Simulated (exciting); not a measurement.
**Electron–core-hole interaction in the N K spectrum of Ca2NF**

How far do the exchange and direct terms reshape the N K edge of Ca2NF?

Main program and level: exciting sodium; X-ray absorption, core-level Bethe-Salpeter equation, exchange and statically screened direct term, Tamm-Dancoff, all-electron LAPW+lo LDA.

This is a report of a sequence of runs, with most program output left out.

### Step 1. Starting point

Symmetry: R-3m, No. 166, trigonal system. Conventional cell: a = 3.543 Å, b = 3.543 Å, c = 17.465 Å, α = 90.00°, β = 90.00°, γ = 120.00°. Ca has 3 N at 2.40 Å and 3 F at 2.63 Å nearest. F has 6 Ca at 2.63 Å nearest. Nearest to N lie 6 Ca at 2.40 Å. Farther neighbours and most contacts between anions are not listed.

Coordinates:

```xyz
4
Lattice="1.7717 1.0229 5.8215 -1.7717 1.0229 5.8215 0.0000 -2.0458 5.8215" Properties=species:S:1:pos:R:3 pbc="T T T"
Ca    0.0000    0.0000   12.8993
Ca    0.0000    0.0000    4.5653
F     0.0000    0.0000    8.7323
N     0.0000    0.0000    0.0000
```

Differences between curves are given as r.m.s. difference over r.m.s. height.

### Step 2. The self-consistent potential

The species files are the program's own, with muffin-tin radii set in the input.

The input, input.xml:

```
<input>
  <title>Ca2NF</title>
  <structure speciespath="." autormt="false" epslat="1.0e-5">
    <crystal>
      <basevect>3.3481064063 1.9330301350 11.0010794904</basevect>
      <basevect>-3.3481064063 1.9330301350 11.0010794904</basevect>
      <basevect>0.0000000000 -3.8660602699 11.0010794904</basevect>
    </crystal>
    <species speciesfile="Ca.xml" rmt="2.464">
      <atom coord="0.7385980000 0.7385980000 0.7385980000"/>
      <atom coord="0.2614020000 0.2614020000 0.2614020000"/>
    </species>
    <species speciesfile="F.xml" rmt="2.300">
      <atom coord="0.5000000000 0.5000000000 0.5000000000"/>
    </species>
    <species speciesfile="N.xml" rmt="1.937">
      <atom coord="0.0000000000 0.0000000000 0.0000000000"/>
    </species>
  </structure>
  <groundstate do="fromscratch" xctype="LDA_PW" ngridk="4 4 4" rgkmax="7" gmaxvr="14" nempty="8" swidth="0.001" maxscl="100" epsengy="1e-5"/>
</input>
```

On the command line:

```sh
> OMP_NUM_THREADS=1 mpirun -n 2 exciting
```

Run time: 36 s. Hardware: 2 MPI ranks of Arm Neoverse V1, shared host.

The warnings file holds hints only, no warning.

The mesh shows a gap of 1.75 eV. Core levels (Dirac, from the valence top):

```tsv
atom	level	energy (eV)
Ca	1s1/2	-3929.0
Ca	2s1/2	-404.4
Ca	2p1/2	-328.3
Ca	2p3/2	-324.6
F	1s1/2	-651.3
N	1s1/2	-370.4
```

### Step 3. A richer basis for the empty states

Each species file gets more local orbitals, built from u and its energy derivative at 0.15 Ha and u at 0.9 Ha.

input.xml is that of step 2.

The input, SPECIES.xml, added lines:

```
<lo l="L">  <!-- L = 0, 1, 2 -->
  <wf matchingOrder="0" trialEnergy="0.1500" searchE="false"/>
  <wf matchingOrder="1" trialEnergy="0.1500" searchE="false"/>
  <wf matchingOrder="0" trialEnergy="0.9000" searchE="false"/>
</lo>
```

On the command line:

```sh
> OMP_NUM_THREADS=1 mpirun -n 2 exciting
```

Wall time 38 s (2 MPI ranks).

Against the first ground state the total energy moves by -10 meV an atom and the gap by 0.00 eV.

### Step 4. Screening, kernels and BSE for N atom 4

The absorber has 6 Ca at 2.40 Å (octahedral, site symmetry -3m).

Changes to input.xml since step 3:

```diff
@@ -19,3 +19,20 @@
   </structure>
-  <groundstate do="fromscratch" xctype="LDA_PW" ngridk="4 4 4" rgkmax="7" gmaxvr="14" nempty="8" swidth="0.001" maxscl="100" epsengy="1e-5"/>
+  <groundstate do="skip" xctype="LDA_PW" ngridk="4 4 4" rgkmax="7" gmaxvr="14" nempty="8" swidth="0.001" maxscl="100" epsengy="1e-5"/>
+  <xs xstype="BSE" ngridk="3 3 3" ngridq="3 3 3" vkloff="0.097 0.273 0.493" rgkmax="7" nempty="37" gqmax="3" lmaxapwwf="5" lmaxemat="2" broad="0.01654" tevout="true">
+    <energywindow intv="13.232 14.849" points="439"/>
+    <screening screentype="full" nempty="58"/>
+    <BSE xas="true" xasspecies="3" xasatom="1" xasedge="K" bsetype="singlet" nstlxas="1 33"/>
+    <qpointset>
+      <qpoint>0 0 0</qpoint>
+    </qpointset>
+    <plan>
+      <doonly task="xsgeneigvec"/>
+      <doonly task="writepmatxs"/>
+      <doonly task="scrgeneigvec"/>
+      <doonly task="scrwritepmat"/>
+      <doonly task="screen"/>
+      <doonly task="scrcoulint"/>
+      <doonly task="exccoulint"/>
+    </plan>
+  </xs>
 </input>
```

The input, input.xml for the last start (plan only):

```
  <plan>
    <doonly task="bse"/>
  </plan>
```

On the command line:

```sh
> OMP_NUM_THREADS=1 mpirun -n 2 exciting
> OMP_NUM_THREADS=2 exciting
```

The job ended after 15 min (2 MPI ranks).

Wall time by task: xsgeneigvec 7.8 s, writepmatxs 5.8 s, scrgeneigvec 5.1 s, scrwritepmat 3.3 s, screen 2.4 min, scrcoulint 6.1 min, exccoulint 5.7 min, bse 7.4 s.

The N K spectrum of N atom 4 (energy from the Kohn–Sham onset, core level to the lowest empty state found on the meshes used, 372.07 eV; the ground-state mesh sets it, and the shifted mesh has its lowest transition 0.48 eV above it; Im ε scaled to the maximum of the singlet run; cut below the end of the band set):

```tsv
E (eV)	isotropic	ε ⊥ c	ε ∥ c
-4.0	0.02	0.02	0.03
-3.5	0.03	0.02	0.03
-3.0	0.03	0.03	0.04
-2.5	0.04	0.04	0.05
-2.0	0.05	0.05	0.07
-1.5	0.07	0.07	0.09
-1.0	0.11	0.10	0.14
-0.5	0.21	0.18	0.26
0.0	0.41	0.33	0.57
0.5	0.71	0.55	1.05
1.0	0.92	0.68	1.39
1.5	0.98	0.88	1.18
2.0	1.00	1.00	0.99
2.5	0.95	0.99	0.88
3.0	0.86	0.91	0.76
3.5	0.80	0.85	0.70
4.0	0.76	0.80	0.69
4.5	0.82	0.91	0.66
5.0	0.74	0.81	0.59
5.5	0.48	0.51	0.43
6.0	0.34	0.31	0.41
6.5	0.34	0.27	0.48
7.0	0.31	0.27	0.39
7.5	0.35	0.35	0.36
8.0	0.35	0.36	0.31
8.5	0.39	0.42	0.33
9.0	0.38	0.41	0.32
9.5	0.33	0.38	0.25
10.0	0.31	0.36	0.20
10.5	0.27	0.33	0.16
11.0	0.25	0.31	0.13
11.5	0.27	0.34	0.13
12.0	0.26	0.30	0.19
12.5	0.25	0.23	0.29
13.0	0.25	0.20	0.36
13.5	0.20	0.16	0.28
14.0	0.17	0.15	0.22
14.5	0.16	0.15	0.20
15.0	0.14	0.13	0.17
15.5	0.14	0.13	0.16
16.0	0.14	0.12	0.16
16.5	0.12	0.11	0.14
17.0	0.15	0.14	0.15
17.5	0.18	0.17	0.19
18.0	0.19	0.18	0.20
18.5	0.19	0.19	0.20
19.0	0.23	0.24	0.21
19.5	0.25	0.24	0.25
20.0	0.31	0.27	0.41
20.5	0.38	0.28	0.59
21.0	0.36	0.28	0.51
```

Maxima (height): 1.9 eV (1.00), 4.5 eV (0.83), 8.7 eV (0.40), 11.6 eV (0.27) and 20.6 eV (0.38).

The Hamiltonian has 1782 rows. The lowest groups of eigenvalues and the brightest ones, on the scale above (the program counts from the shifted mesh's onset, 0.48 eV higher). Core spinors bring spin-forbidden partners, so dark means forbidden by spin or by symmetry, and the shifted mesh splits states that symmetry would keep together:

```tsv
energy (eV)	states within 10 meV	relative strength
-0.305	2	0.066
-0.215	2	0.050
-0.169	2	0.070
0.063	2	0.28
0.115	2	0.097
0.353	2	0.16
0.809	1	1.00
0.927	2	0.36
1.251	1	0.47
1.979	1	0.37
2.036	2	0.32
8.646	2	0.34
8.861	2	0.36
```

### Step 5. Independent particles

Changes to input.xml since step 4:

```diff
@@ -23,3 +23,3 @@
     <screening screentype="full" nempty="58"/>
-    <BSE xas="true" xasspecies="3" xasatom="1" xasedge="K" bsetype="singlet" nstlxas="1 33"/>
+    <BSE xas="true" xasspecies="3" xasatom="1" xasedge="K" bsetype="IP" nstlxas="1 33"/>
     <qpointset>
@@ -28,9 +28,3 @@
     <plan>
-      <doonly task="xsgeneigvec"/>
-      <doonly task="writepmatxs"/>
-      <doonly task="scrgeneigvec"/>
-      <doonly task="scrwritepmat"/>
-      <doonly task="screen"/>
-      <doonly task="scrcoulint"/>
-      <doonly task="exccoulint"/>
+      <doonly task="bse"/>
     </plan>
```

On the command line:

```sh
> OMP_NUM_THREADS=2 exciting
```

Run time: 1.5 s. Hardware: 2 threads.

Maxima (height): 4.6 eV (0.67), 6.5 eV (0.97), 9.9 eV (0.51) and 13.1 eV (0.42). The spectrum differs from the singlet run by 66 % r.m.s. Moving the earlier curve by +2.9 eV leaves 31 %. The highest maximum lies at 6.5 eV (0.97), against 1.9 eV (1.00).

### Step 6. Exchange alone

Changes to input.xml since step 5:

```diff
@@ -23,3 +23,3 @@
     <screening screentype="full" nempty="58"/>
-    <BSE xas="true" xasspecies="3" xasatom="1" xasedge="K" bsetype="IP" nstlxas="1 33"/>
+    <BSE xas="true" xasspecies="3" xasatom="1" xasedge="K" bsetype="RPA" nstlxas="1 33"/>
     <qpointset>
```

On the command line:

```sh
> OMP_NUM_THREADS=2 exciting
```

Wall time 9 s (2 threads).

Maxima (height): 4.7 eV (0.63), 6.6 eV (0.95), 9.9 eV (0.51) and 13.2 eV (0.43). The spectrum differs from the independent-particle run by 5 % r.m.s.

### Step 7. Direct term alone

Changes to input.xml since step 6:

```diff
@@ -23,3 +23,3 @@
     <screening screentype="full" nempty="58"/>
-    <BSE xas="true" xasspecies="3" xasatom="1" xasedge="K" bsetype="RPA" nstlxas="1 33"/>
+    <BSE xas="true" xasspecies="3" xasatom="1" xasedge="K" bsetype="triplet" nstlxas="1 33"/>
     <qpointset>
```

On the command line:

```sh
> OMP_NUM_THREADS=2 exciting
```

Run time: 9 s. Hardware: 2 threads.

Maxima (height): 1.6 eV (1.06), 4.5 eV (0.80), 8.7 eV (0.39), 11.6 eV (0.26) and 20.6 eV (0.37). Against the singlet run the r.m.s. difference is 7 %. The highest maximum lies at 1.6 eV (1.06), against 1.9 eV (1.00).

### Step 8. Broadening

Changed against the first singlet run: half width (eV) from 0.45 to 1.35.

Changes to input.xml since step 7:

```diff
@@ -20,6 +20,6 @@
   <groundstate do="skip" xctype="LDA_PW" ngridk="4 4 4" rgkmax="7" gmaxvr="14" nempty="8" swidth="0.001" maxscl="100" epsengy="1e-5"/>
-  <xs xstype="BSE" ngridk="3 3 3" ngridq="3 3 3" vkloff="0.097 0.273 0.493" rgkmax="7" nempty="37" gqmax="3" lmaxapwwf="5" lmaxemat="2" broad="0.01654" tevout="true">
+  <xs xstype="BSE" ngridk="3 3 3" ngridq="3 3 3" vkloff="0.097 0.273 0.493" rgkmax="7" nempty="37" gqmax="3" lmaxapwwf="5" lmaxemat="2" broad="0.04961" tevout="true">
     <energywindow intv="13.232 14.849" points="439"/>
     <screening screentype="full" nempty="58"/>
-    <BSE xas="true" xasspecies="3" xasatom="1" xasedge="K" bsetype="triplet" nstlxas="1 33"/>
+    <BSE xas="true" xasspecies="3" xasatom="1" xasedge="K" bsetype="singlet" nstlxas="1 33"/>
     <qpointset>
```

On the command line:

```sh
> OMP_NUM_THREADS=2 exciting
```

The job ended after 9 s (2 threads).

The spectrum differs from the singlet run by 22 % r.m.s. The highest maximum lies at 2.2 eV (0.75), against 1.9 eV (1.00). Only the width of each line changes; the area stays. A table step wider than the lines misses their tops.

```tsv
E (eV)	first run	this run
-9.0	0.01	0.02
-8.0	0.01	0.03
-7.0	0.01	0.03
-6.0	0.01	0.04
-5.0	0.02	0.05
-4.0	0.02	0.07
-3.0	0.03	0.09
-2.0	0.05	0.14
-1.0	0.11	0.24
0.0	0.41	0.43
1.0	0.92	0.65
2.0	1.00	0.74
3.0	0.86	0.72
4.0	0.76	0.67
5.0	0.74	0.58
6.0	0.34	0.44
7.0	0.31	0.37
8.0	0.35	0.36
9.0	0.38	0.34
10.0	0.31	0.30
11.0	0.25	0.27
12.0	0.26	0.25
13.0	0.25	0.23
14.0	0.17	0.20
15.0	0.14	0.17
16.0	0.14	0.17
17.0	0.15	0.17
18.0	0.19	0.20
19.0	0.23	0.23
20.0	0.31	0.27
21.0	0.36	0.29
```

### Step 9. Ground state with other settings

In this try the input is made faulty on purpose, to show what that does.

The input, input.xml:

```
<input>
  <title>Ca2NF</title>
  <structure speciespath="." autormt="false" epslat="1.0e-5">
    <crystal>
      <basevect>3.3481064063 1.9330301350 11.0010794904</basevect>
      <basevect>-3.3481064063 1.9330301350 11.0010794904</basevect>
      <basevect>0.0000000000 -3.8660602699 11.0010794904</basevect>
    </crystal>
    <species speciesfile="Ca.xml" rmt="2.464">
      <atom coord="0.7385980000 0.7385980000 0.7385980000"/>
      <atom coord="0.2614020000 0.2614020000 0.2614020000"/>
    </species>
    <species speciesfile="F.xml" rmt="2.300">
      <atom coord="0.5000000000 0.5000000000 0.5000000000"/>
    </species>
    <species speciesfile="N.xml" rmt="1.937">
      <atom coord="0.0000000000 0.0000000000 0.0000000000"/>
    </species>
  </structure>
  <groundstate do="fromscratch" xctype="LDA_PW" ngridk="4 4 4" rgkmax="3.5" gmaxvr="14" nempty="8" swidth="0.001" maxscl="100" epsengy="1e-5"/>
</input>
```

SPECIES.xml, added lines is that of step 3.

On the command line:

```sh
> OMP_NUM_THREADS=1 mpirun -n 2 exciting
```

Run time: 22 s. Hardware: 2 MPI ranks.

Against the second ground state the total energy moves by 2271 meV an atom and the gap by -0.46 eV.

### Step 10. A changed run

Changes to input.xml since step 9:

```diff
@@ -19,3 +19,20 @@
   </structure>
-  <groundstate do="fromscratch" xctype="LDA_PW" ngridk="4 4 4" rgkmax="3.5" gmaxvr="14" nempty="8" swidth="0.001" maxscl="100" epsengy="1e-5"/>
+  <groundstate do="skip" xctype="LDA_PW" ngridk="4 4 4" rgkmax="3.5" gmaxvr="14" nempty="8" swidth="0.001" maxscl="100" epsengy="1e-5"/>
+  <xs xstype="BSE" ngridk="3 3 3" ngridq="3 3 3" vkloff="0.097 0.273 0.493" rgkmax="3.5" nempty="37" gqmax="3" lmaxapwwf="5" lmaxemat="2" broad="0.01654" tevout="true">
+    <energywindow intv="13.267 14.884" points="439"/>
+    <screening screentype="full" nempty="58"/>
+    <BSE xas="true" xasspecies="3" xasatom="1" xasedge="K" bsetype="singlet" nstlxas="1 33"/>
+    <qpointset>
+      <qpoint>0 0 0</qpoint>
+    </qpointset>
+    <plan>
+      <doonly task="xsgeneigvec"/>
+      <doonly task="writepmatxs"/>
+      <doonly task="scrgeneigvec"/>
+      <doonly task="scrwritepmat"/>
+      <doonly task="screen"/>
+      <doonly task="scrcoulint"/>
+      <doonly task="exccoulint"/>
+    </plan>
+  </xs>
 </input>
```

The input, input.xml for the last start (plan only):

```
  <plan>
    <doonly task="bse"/>
  </plan>
```

On the command line:

```sh
> OMP_NUM_THREADS=1 mpirun -n 2 exciting
> OMP_NUM_THREADS=2 exciting
```

It took 8.1 min on 2 MPI ranks.

The input has a fault: the basis cutoff rgkmax is far too low. Against the singlet run the r.m.s. difference is 50 %. The highest maximum lies at 7.9 eV (0.87), against 1.9 eV (1.00). The first bright state moves from -0.30 to 0.71 eV. The lowest bare transition of this run lies at 1.49 eV, against 0.48. A small basis shifts bands and core levels against each other.

```tsv
E (eV)	first run	this run
-4.0	0.02	0.01
-3.0	0.03	0.02
-2.0	0.05	0.03
-1.0	0.11	0.04
0.0	0.41	0.08
1.0	0.92	0.27
2.0	1.00	0.57
3.0	0.86	0.75
4.0	0.76	0.67
5.0	0.74	0.53
6.0	0.34	0.51
7.0	0.31	0.65
8.0	0.35	0.86
9.0	0.38	0.47
10.0	0.31	0.29
11.0	0.25	0.52
12.0	0.26	0.33
13.0	0.25	0.36
14.0	0.17	0.33
15.0	0.14	0.23
16.0	0.14	0.14
17.0	0.15	0.18
18.0	0.19	0.16
19.0	0.23	0.21
20.0	0.31	0.19
21.0	0.36	0.26
```

### Step 11. The levels of theory side by side

```tsv
level	curve passes 0.15 (eV)	highest maximum (eV)	its height
IP	1.4	6.5	0.97
RPA	1.6	6.6	0.95
direct only	-0.8	1.6	1.06
singlet	-0.7	1.9	1.00
```

```tsv
E (eV)	IP	RPA	direct only	singlet
-4.0	0.01	0.01	0.02	0.02
-3.0	0.01	0.01	0.04	0.03
-2.0	0.02	0.02	0.06	0.05
-1.0	0.02	0.02	0.13	0.11
0.0	0.05	0.04	0.49	0.41
1.0	0.12	0.11	1.01	0.92
2.0	0.23	0.21	1.04	1.00
3.0	0.41	0.37	0.85	0.86
4.0	0.58	0.53	0.75	0.76
5.0	0.63	0.59	0.69	0.74
6.0	0.76	0.72	0.33	0.34
7.0	0.78	0.81	0.30	0.31
8.0	0.43	0.44	0.34	0.35
9.0	0.34	0.35	0.37	0.38
10.0	0.50	0.51	0.29	0.31
11.0	0.41	0.41	0.24	0.25
12.0	0.33	0.33	0.25	0.26
13.0	0.42	0.42	0.24	0.25
14.0	0.36	0.37	0.16	0.17
15.0	0.26	0.27	0.14	0.14
16.0	0.22	0.22	0.13	0.14
17.0	0.17	0.18	0.14	0.15
18.0	0.17	0.17	0.19	0.19
19.0	0.18	0.18	0.23	0.23
20.0	0.22	0.22	0.31	0.31
21.0	0.30	0.30	0.34	0.36
```

### Step 12. What came out

```yaml
absorber_and_edge: N K, atom 4
surroundings: 6 Ca at 2.40 Å (octahedral, site symmetry -3m)
first_bright_state: -0.30 eV from the Kohn–Sham onset, on this mesh
highest_maximum: 1.9 eV
cost_of_the_bse_run: 15 min on 2 MPI ranks of Arm Neoverse V1, shared host; the last task ran on as many threads
```

What this shows: Is a core exciton bound? Undecided on this mesh: the first bright state (over 5 % of the brightest) lies at -0.30 eV from the Kohn–Sham onset and at -0.79 eV from the lowest bare transition of its own mesh. Changing the half width (eV) from 0.45 to 1.35 alters the spectrum by 22 % r.m.s. Exchange alone changes the independent-particle spectrum by 5 % r.m.s. Leaving exchange out of the full kernel changes the spectrum by 7 % r.m.s. Binding energies aren't converged on 27 k points, and fine structure above the first lines is partly noise of the mesh. The kernel cutoff is low for a compact core orbital, so the effect of exchange is a lower bound. The zero comes from the unshifted 4×4×4 ground-state mesh; it is exact only where the band minimum lies on that mesh. The Kohn–Sham onset, 372 eV, is no photon energy: the scale needs a rigid shift. Bands and screening come from semilocal DFT, whose small gap overscreens. Vibrations and energy-dependent lifetimes are left out. The structure is a Materials Project entry, computed there, and may be a hypothetical form.

[Logs are printed without paths, hosts, clocks, repeated set-up lines and the standing remarks that a program may print on its own settings, such as how far it seeks lower states.]

[Hosts, paths, dates, database ids (printed as entryN), source tags and the programs' standing remarks are cut or masked in the printed files.]
